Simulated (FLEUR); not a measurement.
**Magnetic state of SmSb from several starts**

A self-consistent run ends on one state, which hangs on the start. Several orders of SmSb are started in FLEUR and their energies compared.

Method: PBE with U = 6.7 eV, J = 0.7 eV on Sm f; all-electron FLAPW, Dirac cores, scalar-relativistic bands, in FLEUR MaX-R8.1.

This is a report of a sequence of runs, with most program output left out.

## Step 1: Set-up

Symmetry: Fm-3m, No. 225, cubic system. The conventional cell has a = 6.268 Å, b = 6.268 Å, c = 6.268 Å, α = 90.00°, β = 90.00°, γ = 90.00°. Nearest to Sm lie 6 Sb at 3.13 Å. Nearest to Sb lie 6 Sm at 3.13 Å. Farther neighbours are not listed.

Coordinates:

```
Sm Sb
1.0
     0.00000    3.13400    3.13400
     3.13400    0.00000    3.13400
     3.13400    3.13400    0.00000
Sm Sb
1 1
Direct
  0.50000 0.50000 0.50000
  0.00000 0.00000 0.00000
```

## Step 2: Start 1: ferro +

The parallel start is the test of whether parallel moments hold. A Hubbard U acts on the open shell, since semilocal functionals spread its electrons too much.

The file n_mmp_mat seeds the f occupations with whole cubic orbitals by Hund's first rule, so that the U acts from the first pass. inpgen writes inp.xml from crystal.txt; cutoffs, mixing, functional, smearing and local orbitals are then set in the file. The k list default-1 (kpts.xml, not shown) is a Γ-centred 6×6×6 mesh; where the ranks do not divide the number of points, some are split in two of half the weight.

The input, inp.xml:

```
<?xml version="1.0" encoding="UTF-8" standalone="no"?>
<fleurInput fleurInputVersion="0.39">
   <comment>
      SmSb
   </comment>
   <calculationSetup>
      <cutoffs Kmax="3.6" Gmax="10.8" GmaxXC="10.8" numbands="0"/>
      <scfLoop itmax="130" minDistance="0.0001" maxIterBroyd="15" imix="Anderson" alpha="0.05" precondParam="0.0" spinf="2.0" sdNocoIR="T"/>
      <coreElectrons ctail="T" frcor="F" kcrel="0" coretail_lmax="0"/>
      <xcFunctional name="pbe" relativisticCorrections="F"/>
      <magnetism jspins="2"/>
      <soc l_soc="F" theta="0.0" phi="0.0" spav="F"/>
      <expertModes spex="0" secvar="F"/>
      <geometryOptimization l_f="F" forcealpha="1.0" forcemix="BFGS" epsdisp="0.00001" epsforce="0.00001"/>
      <ldaU l_linMix="F" mixParam="0.05" spinf="1.0"/>
   </calculationSetup>
   <cell>
      <bzIntegration valenceElectrons="31.0" mode="hist" fermiSmearingEnergy="0.00110248">
         <kPointListSelection listName="default-1"/>
         <xi:include xmlns:xi="http://www.w3.org/2001/XInclude" href="kpts.xml"> </xi:include>
      </bzIntegration>
      <xi:include xmlns:xi="http://www.w3.org/2001/XInclude" href="sym.xml"> </xi:include>
      <bulkLattice scale="1.0">
         <bravaisMatrix>
            <row-1>    0.0000000000000000     5.9224016744963999     5.9224016744963999</row-1>
            <row-2>    5.9224016744963999     0.0000000000000000     5.9224016744963999</row-2>
            <row-3>    5.9224016744963999     5.9224016744963999     0.0000000000000000</row-3>
         </bravaisMatrix>
      </bulkLattice>
   </cell>
   <atomSpecies>
      <species name="Samarium (5.001" element="Sm" atomicNumber="62">
         <mtSphere radius="2.8" gridPoints="925" logIncrement="0.014"/>
         <atomicCutoffs lmax="10" lnonsphr="8"/>
         <electronConfig flipSpins="F">
            <coreConfig>(1s1/2) (2s1/2) (2p1/2) (2p3/2) (3s1/2) (3p1/2) (3p3/2) (4s1/2) (3d3/2) (3d5/2) (4p1/2) (4p3/2) (4d3/2) (4d5/2)</coreConfig>
            <valenceConfig>(5s1/2) (5p1/2) (5p3/2) (6s1/2) (4f5/2) (4f7/2)</valenceConfig>
            <stateOccupation state="(4f5/2)" spinUp="2.0719285714286" spinDown="0.4995"/>
            <stateOccupation state="(4f7/2)" spinUp="3.4285714285714" spinDown="0.0"/>
         </electronConfig>
         <energyParameters s="6" p="6" d="5" f="4"/>
         <ldaU l="3" U="6.7" J="0.7" l_amf="F"/>
         <lo type="SCLO" l="0" n="5" eDeriv="0"/>
         <lo type="SCLO" l="1" n="5" eDeriv="0"/>
      </species>
      <species name="Antimony (Sb)" element="Sb" atomicNumber="51">
         <mtSphere radius="2.8" gridPoints="925" logIncrement="0.014"/>
         <atomicCutoffs lmax="10" lnonsphr="8"/>
         <electronConfig flipSpins="F">
            <coreConfig>(1s1/2) (2s1/2) (2p1/2) (2p3/2) (3s1/2) (3p1/2) (3p3/2) (4s1/2) (3d3/2) (3d5/2) (4p1/2) (4p3/2)</coreConfig>
            <valenceConfig>(5s1/2) (4d3/2) (4d5/2) (5p1/2) (5p3/2)</valenceConfig>
            <stateOccupation state="(5p1/2)" spinUp="0.500000" spinDown="0.500000"/>
            <stateOccupation state="(5p3/2)" spinUp="1.000000" spinDown="1.000000"/>
         </electronConfig>
         <energyParameters s="5" p="5" d="5" f="4"/>
         <lo type="SCLO" l="2" n="4" eDeriv="0"/>
      </species>
   </atomSpecies>
   <atomGroups>
      <atomGroup species="Samarium (5.001">
         <relPos label="                   1">1.000/2.000 1.000/2.000 1.000/2.000</relPos>
         <force calculate="T" relaxXYZ="TTT"/>
      </atomGroup>
      <atomGroup species="Antimony (Sb)">
         <relPos label="                   2">.0000000000 .0000000000 .0000000000</relPos>
         <force calculate="T" relaxXYZ="TTT"/>
      </atomGroup>
   </atomGroups>
   <output dos="F" band="F" slice="F">
      <bandDOS minEnergy="-.5*Htr" maxEnergy="0.5*Htr" sigma="0.015" storeEVData="T"/>
      <plotting iplot="0" polar="F">
         <plot TwoD="T" vec1="  1.0  0.0  0.0" vec2="  0.0  1.0  0.0" vec3="  0.0  0.0  1.0" zero="  0.0  0.0  0.0" file="plot"/>
      </plotting>
      <moessbauerParams electricFieldGradient="F" isomerShift="F" coreHyperfine="F" valenceHyperfine="F"/>
   </output>
</fleurInput>
```

The input, crystal.txt:

```
SmSb
&input film=F cartesian=F /
0.00000000000  3.13400000000  3.13400000000
3.13400000000  0.00000000000  3.13400000000
3.13400000000  3.13400000000  0.00000000000
1.8897261246
1.0 1.0 1.0

2
62 0.50000000000  0.50000000000  0.50000000000 : 5.001
51 0.00000000000  0.00000000000  0.00000000000

&kpt div1=6 div2=6 div3=6 gamma=T /
```

Command:

```
$ OMP_NUM_THREADS=1 inpgen -f crystal.txt > inpgen.log  # inp.xml is then edited as shown
$ OMP_NUM_THREADS=1 mpirun -n 4 fleur_MPI > fleur.log
```

It took 22 s on 4 MPI ranks of Intel Xeon 6975P-C (Granite Rapids), shared host; peak memory 0.28 GiB; 85 s of CPU time.

Read from the output:

```
free energy                                                       : -460372.7887 eV
program's band gap on this mesh (in a metal only a level spacing) : 0.001452 eV
magnetization                                                     : 5.453 μB
final state                                                       : ferromagnetic, with opposed induced moments
largest moment                                                    : 5.496 μB
```

After 36 cycles the largest moment stands at 5.50 μB.

## Step 3: Run 2 (antiferro q=(0,1/2,1/2) +-)

Reversing part of the moments tests the sign of the couplings between them.

The cell is doubled to 4 atoms to hold this order. The mesh is halved along the doubled vector, so that both cells sample the same points. The k list default-1 (kpts.xml, not shown) is a Γ-centred 6×3×6 mesh.

Changes to inp.xml since step 2:

```diff
@@ -17,3 +17,3 @@
    <cell>
-      <bzIntegration valenceElectrons="31.0" mode="hist" fermiSmearingEnergy="0.00110248">
+      <bzIntegration valenceElectrons="62.0" mode="hist" fermiSmearingEnergy="0.00110248">
          <kPointListSelection listName="default-1"/>
@@ -25,4 +25,4 @@
             <row-1>    0.0000000000000000     5.9224016744963999     5.9224016744963999</row-1>
-            <row-2>    5.9224016744963999     0.0000000000000000     5.9224016744963999</row-2>
-            <row-3>    5.9224016744963999     5.9224016744963999     0.0000000000000000</row-3>
+            <row-2>   11.8448033489927997     0.0000000000000000    11.8448033489927997</row-2>
+            <row-3>   11.8448033489927997     5.9224016744963999     5.9224016744963999</row-3>
          </bravaisMatrix>
@@ -39,2 +39,16 @@
             <stateOccupation state="(4f7/2)" spinUp="3.4285714285714" spinDown="0.0"/>
+         </electronConfig>
+         <energyParameters s="6" p="6" d="5" f="4"/>
+         <ldaU l="3" U="6.7" J="0.7" l_amf="F"/>
+         <lo type="SCLO" l="0" n="5" eDeriv="0"/>
+         <lo type="SCLO" l="1" n="5" eDeriv="0"/>
+      </species>
+      <species name="Samarium (-5.001" element="Sm" atomicNumber="62">
+         <mtSphere radius="2.8" gridPoints="925" logIncrement="0.014"/>
+         <atomicCutoffs lmax="10" lnonsphr="8"/>
+         <electronConfig flipSpins="F">
+            <coreConfig>(1s1/2) (2s1/2) (2p1/2) (2p3/2) (3s1/2) (3p1/2) (3p3/2) (4s1/2) (3d3/2) (3d5/2) (4p1/2) (4p3/2) (4d3/2) (4d5/2)</coreConfig>
+            <valenceConfig>(5s1/2) (5p1/2) (5p3/2) (6s1/2) (4f5/2) (4f7/2)</valenceConfig>
+            <stateOccupation state="(4f5/2)" spinUp="0.4995" spinDown="2.0719285714286"/>
+            <stateOccupation state="(4f7/2)" spinUp="0.0" spinDown="3.4285714285714"/>
          </electronConfig>
@@ -60,3 +74,7 @@
       <atomGroup species="Samarium (5.001">
-         <relPos label="                   1">1.000/2.000 1.000/2.000 1.000/2.000</relPos>
+         <relPos label="                   1">1.000/2.000 .0000000000 1.000/2.000</relPos>
+         <force calculate="T" relaxXYZ="TTT"/>
+      </atomGroup>
+      <atomGroup species="Samarium (-5.001">
+         <relPos label="                   2">1.000/2.000 1.000/2.000 1.000/2.000</relPos>
          <force calculate="T" relaxXYZ="TTT"/>
@@ -64,3 +82,7 @@
       <atomGroup species="Antimony (Sb)">
-         <relPos label="                   2">.0000000000 .0000000000 .0000000000</relPos>
+         <relPos label="                   3">.0000000000 .0000000000 .0000000000</relPos>
+         <force calculate="T" relaxXYZ="TTT"/>
+      </atomGroup>
+      <atomGroup species="Antimony (Sb)">
+         <relPos label="                   4">.0000000000 1.000/2.000 .0000000000</relPos>
          <force calculate="T" relaxXYZ="TTT"/>
```

The input, crystal.txt:

```
SmSb
&input film=F cartesian=F /
0.00000000000  3.13400000000  3.13400000000
6.26800000000  0.00000000000  6.26800000000
6.26800000000  3.13400000000  3.13400000000
1.8897261246
1.0 1.0 1.0

4
62 0.50000000000  0.00000000000  0.50000000000 : 5.001
62 0.50000000000  0.50000000000  0.50000000000 : -5.001
51 0.00000000000  0.00000000000  0.00000000000
51 0.00000000000  0.50000000000  0.00000000000

&kpt div1=6 div2=3 div3=6 gamma=T /
```

Elapsed: 3.7 min, on 4 MPI ranks; peak memory 0.56 GiB; 15 min of CPU time.

Spin moment in the muffin-tin sphere by atom:

| atom | spin moment in the muffin-tin sphere (μB) |
| --- | --- |
| Sm1 | 5.13 |
| Sm2 | -5.13 |
| Sb3 | 0.03 |
| Sb4 | -0.03 |

This step gave:

* free energy: -920749.2659 eV
* program's band gap on this mesh (in a metal only a level spacing): 0.005259 eV
* magnetization: 0 μB
* final state: antiferromagnetic

It lies 1844 meV a seeded atom under the first start (under a U so large a difference can come mostly from another filling of the orbitals), and its largest moment is 5.13 μB against 5.50 μB.

## Step 4: Start 3: antiferro q=(0,0,1/2) +-

An opposed order shows whether neighbours prefer unlike signs.

The cell is doubled to 4 atoms to hold this order. The mesh is halved along the doubled vector, so that both cells sample the same points. The k list default-1 (kpts.xml, not shown) is a Γ-centred 6×6×3 mesh.

Changes to inp.xml since step 3:

```diff
@@ -25,4 +25,4 @@
             <row-1>    0.0000000000000000     5.9224016744963999     5.9224016744963999</row-1>
-            <row-2>   11.8448033489927997     0.0000000000000000    11.8448033489927997</row-2>
-            <row-3>   11.8448033489927997     5.9224016744963999     5.9224016744963999</row-3>
+            <row-2>    5.9224016744963999     0.0000000000000000     5.9224016744963999</row-2>
+            <row-3>   11.8448033489927997    11.8448033489927997     0.0000000000000000</row-3>
          </bravaisMatrix>
@@ -74,3 +74,3 @@
       <atomGroup species="Samarium (5.001">
-         <relPos label="                   1">1.000/2.000 .0000000000 1.000/2.000</relPos>
+         <relPos label="                   1">1.000/2.000 1.000/2.000 .0000000000</relPos>
          <force calculate="T" relaxXYZ="TTT"/>
@@ -82,7 +82,4 @@
       <atomGroup species="Antimony (Sb)">
-         <relPos label="                   3">.0000000000 .0000000000 .0000000000</relPos>
-         <force calculate="T" relaxXYZ="TTT"/>
-      </atomGroup>
-      <atomGroup species="Antimony (Sb)">
-         <relPos label="                   4">.0000000000 1.000/2.000 .0000000000</relPos>
+         <relPos label="                   3">.0000000000 .0000000000 -1.000/4.000</relPos>
+         <relPos label="                   4">.0000000000 .0000000000 1.000/4.000</relPos>
          <force calculate="T" relaxXYZ="TTT"/>
```

The input, crystal.txt:

```
SmSb
&input film=F cartesian=F /
0.00000000000  3.13400000000  3.13400000000
3.13400000000  0.00000000000  3.13400000000
6.26800000000  6.26800000000  0.00000000000
1.8897261246
1.0 1.0 1.0

4
62 0.50000000000  0.50000000000  0.25000000000 : 5.001
62 0.50000000000  0.50000000000  0.75000000000 : -5.001
51 0.00000000000  0.00000000000  0.00000000000
51 0.00000000000  0.00000000000  0.50000000000

&kpt div1=6 div2=6 div3=3 gamma=T /
```

It took 7.2 min on 4 MPI ranks; peak memory 0.57 GiB.

The run stopped without converging, so none of its numbers is a property of the system.

After 130 cycles the density distance stands at 4.2e-4 me/bohr³, above the threshold of 0.0001.

## Step 5: The states side by side

Free energies are divided by the number of seeded atoms, so that cells of unlike size compare. Wavevectors q in the names are fractions of the primitive cell's reciprocal vectors.

Orders:

| start | final state | typed order kept | energy over the lowest (meV a seeded atom) | largest sphere moment (μB) | net moment (μB a primitive cell) | mesh matched | CPU time (s) |
| --- | --- | --- | --- | --- | --- | --- | --- |
| ferro + | ferromagnetic, with opposed induced moments | yes | 1844 | 5.496 | 5.453 | yes | 85.02 |
| antiferro q=(0,1/2,1/2) +- | antiferromagnetic | yes | 0 | 5.131 | 0 | yes | 888 |

Eigenvalues of the occupation matrices of the first corrected atom:

| start | majority spin | minority spin |
| --- | --- | --- |
| ferro + | 0.99 0.99 0.99 0.99 0.50 0.50 0.50 | 0.00 0.00 0.00 0.00 0.00 0.00 0.00 |
| antiferro q=(0,1/2,1/2) +- | 0.99 0.99 0.99 0.99 0.99 0.05 0.04 | 0.01 0.01 0.01 0.00 0.00 0.00 0.00 |

## Step 6: Results

- moments, largest by run: 5.50, 5.13 μB
- spread of the energies: 1844 meV a seeded atom

What this shows: No order can be named lowest. Under a U these runs seem to end in unlike orbital states: the occupations of the corrected shell differ between them, or their energies lie too far apart for exchange. The differences are then no exchange energies. Open f shells have many stationary orbital fillings, so the state need not be the lowest, and spin-only moments miss the orbital part.

[Logs and program files are shortened in this print: banners, set-up blocks, solver, clock and traceback lines can be left out without a mark of their own.]

[Logs are printed without paths, hosts, clocks, repeated set-up lines and the standing remarks that a program may print on its own settings, such as how far it seeks lower states.]

[Hosts, paths, dates, database ids (printed as entryN), source tags and the programs' standing remarks are cut or masked in the printed files.]

[Where a cell is said to come from a database of computed structures, the database is the Materials Project.]
